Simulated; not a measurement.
# Sr3SnO (Pm-3m): relaxing the cell for a phonon run

Aim: bring Sr3SnO (Pm-3m) to small forces and stress, as phonons need.

Calculated with an electronic-structure code; DFT PBEsol, scalar-relativistic, plane waves, PAW; PAW set soft_1.

The experiments to compare with:

“Unusual Valence State in the Antiperovskites Sr3SnO and Sr3PbO Revealed by X-ray Photoelectron Spectroscopy” (2019, arxiv:1909.12270) quotes from earlier work for Sr3SnO, cubic antiperovskite (literature experimental value): lattice constant a (cubic lattice constant) 5.139 Å [Cited experimental value used as DFT input; measurement temperature not given].

## Step 1: Set-up

The structure is cubic, space group Pm-3m (No. 221). Conventional cell: a = 5.120 Å, b = 5.120 Å, c = 5.120 Å, α = 90.00°, β = 90.00°, γ = 90.00°. Nearest to Sr lie 2 O at 2.56 Å. Nearest to Sn lie 12 Sr at 3.62 Å. Nearest to O lie 6 Sr at 2.56 Å. Farther neighbours and most contacts between anions are not listed.

## Step 2: A coarse first look

A quick single point on a coarse mesh tells whether the cell has a gap and how far it is from rest, which sets the k mesh and smearing that follow.

input.yaml reads:

```yaml
crystal:
  lattice:
    - [5.12, 0.0, 0.0]
    - [0.0, 5.12, 0.0]
    - [0.0, 0.0, 5.12]
  atoms:
    - { symbol: Sr, position: [0.0, 0.5, 0.5] }
    - { symbol: Sr, position: [0.5, 0.0, 0.5] }
    - { symbol: Sr, position: [0.5, 0.5, 0.0] }
    - { symbol: Sn, position: [0.0, 0.0, 0.0] }
    - { symbol: O, position: [0.5, 0.5, 0.5] }
kpoints:
  mp_grid: { grid: [4, 4, 4] }
hamiltonian:
  xc: pbesol
  pseudopotentials: { kind: paw, paw: { folder: soft_1 }, xc_functional: pbe }
scf:
  occupations: { method: gaussian, width: 0.1 }
output:
  forces: true
  stress: true
  eigenvalues: true
```

Launch:

```
> dft run input.yaml --threads 4 --pin off --max-ram 10240MiB --backend cpu --events-out ev --progress --plain --runs-dir out
```

Numbers of over 12 decimals in the logs are rounded to 6 here.

What it wrote:

```text
Engine: dft, aarch64-unknown-linux-gnu
Pseudopotentials: kind: paw
Pseudopotential: Sr, paw, valence charge 10, recommended cutoff 420 eV (normal), soft_1/Sr.paw
Pseudopotential: Sn, paw, valence charge 14, recommended cutoff 420 eV (normal), soft_1/Sn.paw
Pseudopotential: O, paw, valence charge 6, recommended cutoff 420 eV (normal), soft_1/O.paw
Functional definition: PBEsol
[...]
k-point 0: bands = [... 21 lower, 5.8079, 9.1590, 9.1590, 9.4383, 9.4383, 9.4383, 9.8950, 9.8950, ... 1 higher]
  k-point 1: bands = [... 21 lower, 5.7420, 7.3928, 8.7938, 8.7938, 9.6623, 10.1009, 10.2513, 11.0189, ... 1 higher]
  k-point 2: bands = [... 21 lower, 5.6810, 6.4178, 8.4990, 8.4990, 10.3972, 10.4561, 11.5645, 11.7438, ... 1 higher]
  k-point 9: bands = [... 21 lower, 4.3686, 8.2860, 8.2860, 8.2860, 10.1843, 10.1843, 10.1843, 12.1650, ... 1 higher]
[key lines of the parts left out:]
SCF converged after 8 iterations
Free energy (F): -16992.677449 eV
Fermi energy:    9.407805 eV
P = ⅓ Tr σ = -0.8283 GPa (-8.283 kbar)
```

The job ended after 0.87 s (4 threads of Arm Neoverse V2, shared host; peak memory 0.41 GiB).

This step gave:

```
pressure          : -0.8283 GPa
volume per atom   : 26.84 Å³
gap on the k-mesh : 0 eV
```

The coarse mesh shows no gap and a pressure of -0.8 GPa.

## Step 3: Bringing the structure to rest

Harmonic phonons are second derivatives at a point where the forces vanish, and they are wanted at zero stress, so atoms and cell are relaxed first.

Changes to input.yaml since step 2:

```diff
@@ -12,3 +12,3 @@
 kpoints:
-  mp_grid: { grid: [4, 4, 4] }
+  mp_grid: { grid: [8, 8, 8] }
 hamiltonian:
@@ -22 +22,6 @@
   eigenvalues: true
+relax:
+  adjacent_minimum: "off"
+  f_tol: 0.005
+  max_steps: 80
+  cell: { stress_tol: 0.05 }
```

What it wrote:

```text
[...]
Crystal: 5 atoms, lattice volume = 134.218 Å³
Basis set: ecut = 420 eV, 2601 PW (Γ), exchange–correlation on 72×72×72 points (8 copies of the dense FFT grid, shifted against one another)
Bands: 30, of which v1, the nominal top of the filled ones, is band 25 counted from 1 (24 counted from 0)
Symmetry: 48 space group operations
[...]
k-points: 35 of 512
[...]
SCF iter   1: F=—  HF=-16995.501786 eV  |F-HF|=—  |Δ(HF+E_count)|=         —  Δρ=1.05e-1  dr2=1.61e1  ethr=3.10e-3  ⟨swp⟩=10.0  Hψ=6292  notcnv=0
[...]
SCF iter  10: F=-16992.715841 eV  HF=-16992.715841 eV  |F-HF|=1.97e-9  |Δ(HF+E_count)|=   5.07e-7  Δρ=3.59e-6  dr2=1.90e-8  ethr=2.00e-10  ⟨swp⟩=12.9  Hψ=6942  notcnv=0
SCF 1 converged in 10 iterations: F = -16992.715841 eV  dr2 = 1.90e-8
[...]
relax step   1: F+E_penalty+E_count = -16992.71584134 eV  Δ(F+E_penalty+E_count) = +0.000e0 eV  max|allowed force component| = 1.151e-28 eV/Å  Δτ_max = 0.0000 Å  P = -0.770 GPa  Ω = 134.218 Å³  (10 SCF iters, dr2 threshold 1.00e-7 eV, accepted)
Crystal: 5 atoms, lattice volume = 130.878 Å³
Basis set: ecut = 420 eV, 2517 PW (Γ), exchange–correlation on 72×72×72 points (8 copies of the dense FFT grid, shifted against one another)
[...]
iter 1 solved again at ethr=1.67e-6 eV; its pass at ethr=3.10e-3 eV (dr2=8.37e-4 eV) is discarded
[...]
SCF iter   6: F=-16992.720780 eV  HF=-16992.720780 eV  |F-HF|=8.15e-9  |Δ(HF+E_count)|=   1.50e-7  Δρ=4.13e-6  dr2=2.16e-8  ethr=1.00e-9  ⟨swp⟩=7.0  Hψ=4692  notcnv=0
SCF 2 converged in 6 iterations: F = -16992.720780 eV  dr2 = 2.16e-8
relax step   2: F+E_penalty+E_count = -16992.72077977 eV  Δ(F+E_penalty+E_count) = -4.938e-3 eV  max|allowed force component| = 1.409e-29 eV/Å  Δτ_max = 0.0000 Å  P = +0.456 GPa  Ω = 130.878 Å³  energy of the carried Pulay correction = +1.376e-3 eV  (6 SCF iters, dr2 threshold 5.00e-7 eV, accepted)
Crystal: 5 atoms, lattice volume = 132.099 Å³
Basis set: ecut = 420 eV, 2553 PW (Γ), exchange–correlation on 72×72×72 points (8 copies of the dense FFT grid, shifted against one another)
[...]
SCF iter   1: F=—  HF=-16992.722146 eV  |F-HF|=—  |Δ(HF+E_count)|=         —  Δρ=2.76e-4  dr2=1.48e-4  ethr=1.37e-7  ⟨swp⟩=3.5  Hψ=6519  notcnv=0
eigensolver tolerance schedule calibrated: the retry pair's looser diagonalisation under-reported the residual by θ = 0.54 (0.12/decade); ethr = c·dr2/N_el runs at the constant in force after the calibration composes with the one it found (an armed cap, an earlier calibration), c = 6.5e-2
[...]
SCF iter   2: F=—  HF=-16992.721950 eV  |F-HF|=—  |Δ(HF+E_count)|=   1.96e-4  Δρ=1.56e-4  dr2=2.15e-5  ethr=1.37e-7  ⟨swp⟩=2.0  Hψ=1821  notcnv=0
[...]
SCF iter   5: F=-16992.721950 eV  HF=-16992.721950 eV  |F-HF|=1.55e-9  |Δ(HF+E_count)|=   3.90e-8  Δρ=9.05e-6  dr2=1.21e-7  ethr=6.52e-10  ⟨swp⟩=6.7  Hψ=4600  notcnv=0
SCF 3 converged in 5 iterations: F = -16992.721950 eV  dr2 = 1.21e-7
relax step   3: F+E_penalty+E_count = -16992.72195014 eV  Δ(F+E_penalty+E_count) = -1.170e-3 eV  max|allowed force component| = 4.497e-30 eV/Å  Δτ_max = 0.0000 Å  P = -0.012 GPa  Ω = 132.099 Å³  energy of the carried Pulay correction = +8.689e-4 eV  (5 SCF iters, dr2 threshold 5.00e-7 eV, accepted)
[...]
SCF iter   1: F=—  HF=-16992.721321 eV  |F-HF|=—  |Δ(HF+E_count)|=         —  Δρ=4.46e-5  dr2=5.18e-7  ethr=1.13e-6  ⟨swp⟩=4.0  Hψ=9340  notcnv=0
eigensolver tolerance schedule: the retry pair's looser diagonalisation over-reported the residual by 1086.76 of it (diagonalisation noise at 0.65 of the residual, at the tolerance the schedule requests for it); recorded, not acted on — ethr = c·dr2/N_el stays at c = 1.0e-1
[...]
SCF iter   2: F=—  HF=-16992.721164 eV  |F-HF|=—  |Δ(HF+E_count)|=   1.57e-4  Δρ=2.00e-5  dr2=1.84e-7  ethr=1.04e-9  ⟨swp⟩=3.3  Hψ=2558  notcnv=0
[...]
SCF iter   6: F=-16992.721164 eV  HF=-16992.721164 eV  |F-HF|=3.64e-12  |Δ(HF+E_count)|=  5.82e-11  Δρ=7.06e-8  dr2=2.33e-12  ethr=1.00e-12  ⟨swp⟩=6.2  Hψ=4491  notcnv=0
SCF 4 converged in 6 iterations: F = -16992.721164 eV  dr2 = 2.33e-12
relax step   4: F+E_penalty+E_count = -16992.72116405 eV  Δ(F+E_penalty+E_count) = +7.861e-4 eV  max|allowed force component| = 3.510e-30 eV/Å  Δτ_max = 0.0000 Å  P = -0.022 GPa  Ω = 132.099 Å³  stress off target by 2.22e-2 GPa  SCF on the basis re-selected at this cell (its energy is not comparable with the rows above)  (6 SCF iters)
basis re-selected at this cell: Δ(F+E_penalty+E_count) = +7.861e-4 eV, ΔP = -0.010 GPa vs the last step (what re-selecting the basis moved, of the pressure what is left beyond the Pulay correction that the steps carried, after the strain that the cell walked since its last selection, with what the two solves' SCF thresholds leave and, on support functions, any second-order correction that the steps lacked; it is no m [...]
SCF converged after 6 iterations
Free energy (F): -16992.721164 eV
[...]
Internal energy: -16992.720083 eV  (E = F + TS)
E sigma→0 (E₀):  -16992.720624 eV
Entropy (-TS):   -0.001081 eV (-0.216 meV/atom)
Fermi energy:    9.422202 eV
[...]
--- Stress (GPa, compression-positive) ---
       -0.022181       0.000000      -0.000000
        0.000000      -0.022181       0.000000
       -0.000000       0.000000      -0.022181
  P = ⅓ Tr σ = -0.0222 GPa (-0.222 kbar)
--- Band table (eV; the first three rows and the last of 35) ---
  k-point 0: bands = [... 21 lower, 5.9722, 9.3220, 9.3220, 9.6328, 9.6328, 9.6328, 10.0520, 10.0520, ... 1 higher]
  k-point 1: bands = [... 21 lower, 5.9517, 8.5239, 9.3134, 9.3134, 9.4561, 9.9990, 10.1073, 10.4920, ... 1 higher]
  k-point 2: bands = [... 21 lower, 5.9043, 7.5615, 8.9659, 8.9659, 9.8336, 10.2599, 10.4566, 11.2041, ... 1 higher]
  k-point 34: bands = [... 21 lower, 4.4879, 8.4745, 8.4745, 8.4745, 10.3773, 10.3773, 10.3773, 12.3581, ... 1 higher]
--- Relaxed structure (3 steps of the walk, 3 accepted, 1 SCFs on fresh bases) ---
  F+E_penalty+E_count = -16992.72116405 eV   max|allowed force component| = 3.510e-30 eV/Å   (the final SCF, on the basis selected at the relaxed cell)
  cell:  # Å, volume = 132.0994 Å³
    - [5.092921, 0, 0.0]
    - [0, 5.092921, 0.0]
    - [0, 0.0, 5.092921]
  atoms:
    - { symbol: Sr, position: [0, 0.5, 0.5] }
    - { symbol: Sr, position: [0.5, 0, 0.5] }
    - { symbol: Sr, position: [0.5, 0.5, 0] }
    - { symbol: Sn, position: [0, 0, 0] }
    - { symbol: O, position: [0.5, 0.5, 0.5] }
```

It took 8.8 s on 4 threads; peak memory 0.5 GiB; 34 s of CPU time.

Step by step:

| step | energy less that of the first step (eV) | largest force component (eV/Å) | pressure (GPa) | volume (Å³) |
| --- | --- | --- | --- | --- |
| 1 | 0.0000 | 0.0000 | -0.77 | 134.22 |
| 2 | -0.0049 | 0.0000 | 0.46 | 130.88 |
| 3 | -0.0061 | 0.0000 | -0.01 | 132.10 |
| 4* | -0.0053 | 0.0000 | -0.02 | 132.10 |

Relaxation steps marked * repeat the geometry before them on a plane-wave basis chosen anew for their cell, so energy and pressure can jump there.

The run keeps the 48 symmetry operations that it works with, so distortions that break them were not tested.

| conventional cell, symmetrised | before | after | change |
| --- | --- | --- | --- |
| a (Å) | 5.120 | 5.093 | -0.5 % |
| b (Å) | 5.120 | 5.093 | -0.5 % |
| c (Å) | 5.120 | 5.093 | -0.5 % |
| volume (Å³/atom) | 26.84 | 26.42 | -1.6 % |

The relaxed structure:

```cif
data_structure
_symmetry_space_group_name_H-M 'P 1'
_symmetry_Int_Tables_number 1
_cell_length_a 5.0929
_cell_length_b 5.0929
_cell_length_c 5.0929
_cell_angle_alpha 90.000
_cell_angle_beta 90.000
_cell_angle_gamma 90.000
_cell_volume 132.10
loop_
_atom_site_label
_atom_site_type_symbol
_atom_site_fract_x
_atom_site_fract_y
_atom_site_fract_z
_atom_site_occupancy
Sr1 Sr 0.00000 0.50000 0.50000 1
Sr2 Sr 0.50000 0.00000 0.50000 1
Sr3 Sr 0.50000 0.50000 0.00000 1
Sn4 Sn 0.00000 0.00000 0.00000 1
O5 O 0.50000 0.50000 0.50000 1
```

Numbers from this step:

| Quantity | Value |
| --- | --- |
| pressure | -0.02218 GPa |
| volume per atom | 26.42 Å³ |

In this step the volume went from 26.84 to 26.42 Å³/atom.

## Step 4: Tight relaxation

Phonons need a cell at rest on their own settings, so the relaxation is repeated with tight tolerances on forces and stress on the k mesh and occupations of the first response run.

input.yaml, the sections that differ from step 3:

```yaml
crystal:
  lattice:
    - [5.0929212802, 0.0, 0.0]
    - [0.0, 5.0929212802, 0.0]
    - [0.0, 0.0, 5.0929212802]
  atoms:
    - { symbol: Sr, position: [0.0, 0.5, 0.5] }
    - { symbol: Sr, position: [0.5, 0.0, 0.5] }
    - { symbol: Sr, position: [0.5, 0.5, 0.0] }
    - { symbol: Sn, position: [0.0, 0.0, 0.0] }
    - { symbol: O, position: [0.5, 0.5, 0.5] }
scf:
  occupations: { method: methfessel_paxton, width: 0.2 }
relax:
  adjacent_minimum: "off"
  f_tol: 0.001
  max_steps: 60
  cell: { stress_tol: 0.01 }
# kpoints, hamiltonian, output: as in step 3
```

What it wrote:

```text
[...]
Crystal: 5 atoms, lattice volume = 132.099 Å³
Basis set: ecut = 420 eV, 2553 PW (Γ), exchange–correlation on 72×72×72 points (8 copies of the dense FFT grid, shifted against one another)
Bands: 30, of which v1, the nominal top of the filled ones, is band 25 counted from 1 (24 counted from 0)
Symmetry: 48 space group operations
[...]
k-points: 35 of 512
[...]
--- Relaxed structure (3 steps of the walk, 3 accepted, 1 SCFs on fresh bases) ---
[...]
cell:  # Å, volume = 132.0364 Å³
    - [5.092112, 0, 0]
    - [0, 5.092112, 0.0]
    - [0, 0.0, 5.092112]
  atoms:
    - { symbol: Sr, position: [0, 0.5, 0.5] }
    - { symbol: Sr, position: [0.5, 0, 0.5] }
    - { symbol: Sr, position: [0.5, 0.5, 0] }
    - { symbol: Sn, position: [0, 0, 0] }
    - { symbol: O, position: [0.5, 0.5, 0.5] }
[key lines of the parts left out:]
SCF converged after 7 iterations
Free energy (F): -16992.720488 eV
Fermi energy:    9.436615 eV
P = ⅓ Tr σ = -0.0003 GPa (-0.003 kbar)
```

The job ended after 8.4 s (4 threads; peak memory 0.5 GiB; 32 s of CPU time).

Little changed from the start: no atom moved by 0.005 Å and no cell edge by 0.1 %.

Numbers from this step:

- pressure: -3.47e-4 GPa
- volume per atom: 26.41 Å³

The forces vanish by symmetry and the pressure is 0.000 GPa, within the tolerances set. The cell now holds 26.41 Å³/atom.

## Step 5: Results

```json
{"space group after relaxation (within 0.01 Å)": "Pm-3m", "lattice constant a": "5.092 Å", "lattice constant b": "5.092 Å", "lattice constant c": "5.092 Å", "volume per atom": "26.4 Å³"}
```

What this shows: The forces vanish by symmetry and the pressure is 0.000 GPa, within the tolerances set. The cell now holds 26.41 Å³/atom. The relaxation keeps the symmetry of its start, so it says nothing on stability against lower symmetry. Spin-orbit coupling is left out, which can matter for the heavy elements here. The PAW files were made for PBE and serve the other functionals too.

Comparison with the measured values:

```
              quantity  measured  PBEsol, PAW; PAW set soft_1
lattice constant a (Å)     5.139               5.092 (-0.9 %)
```

Measured values from arxiv:1909.12270 (2019).

How well it matches: The lattice constant a is off by -0.9 %: fair agreement. The grades are ours: good and fair within 0.7 and 1.5 % for the lattice constant a. Zero-point motion and thermal expansion are not in the computed lattice constants.

[Logs are printed without paths, hosts, clocks, repeated set-up lines and the standing remarks that a program may print on its own settings, such as how far it seeks lower states.]

[Hosts, paths, dates, database ids (printed as entryN), source tags and the programs' standing remarks are cut or masked in the printed files.]
